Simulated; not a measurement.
# Direct or indirect: TlCl (Pm-3m)

```
CELL_PARAMETERS angstrom
3.83400 0.00000 0.00000
0.00000 3.83400 0.00000
0.00000 0.00000 3.83400
ATOMIC_POSITIONS crystal
Tl 0.00000 0.00000 0.00000
Cl 0.50000 0.50000 0.50000
```

Method: PBE, independent particles, without spin-orbit coupling, line width 0.15 eV (Gaussian). The band structure gives a fundamental gap of 2.07 eV. The spectrum of vertical transitions near the edge:

```
E (eV)  Im ε, E ∥ xyz
  1.62           0.00
  1.74           0.00
  1.86           0.01
  1.98           0.07
  2.10           0.27
  2.22           0.55
  2.34           0.74
  2.46           0.85
  2.58           0.94
  2.70           1.02
  2.82           1.09
  2.94           1.17
  3.06           1.31
  3.18           1.62
  3.30           2.07
```

Problem. Is the gap direct or indirect, and about where do vertical transitions set in?

Solution. Direct: the band path has its least direct gap at the fundamental one, 2.07 eV, and the curves rise from there. Lines are broadened by 0.15 eV, which spreads the edge.

Run times and hardware (PBE, TlCl, 2 atoms, k-mesh 6×6×6, cutoff 420 eV), all on 4 threads of Arm Neoverse V2, shared host:

| run | dense mesh | wall time |
| --- | --- | --- |
| SCF and bands | – | 0.64 s |
| SCF and optical response | 10×10×10 | 4.9 s |

[Logs are printed without paths, hosts, clocks, repeated set-up lines and the standing remarks that a program may print on its own settings, such as how far it seeks lower states.]
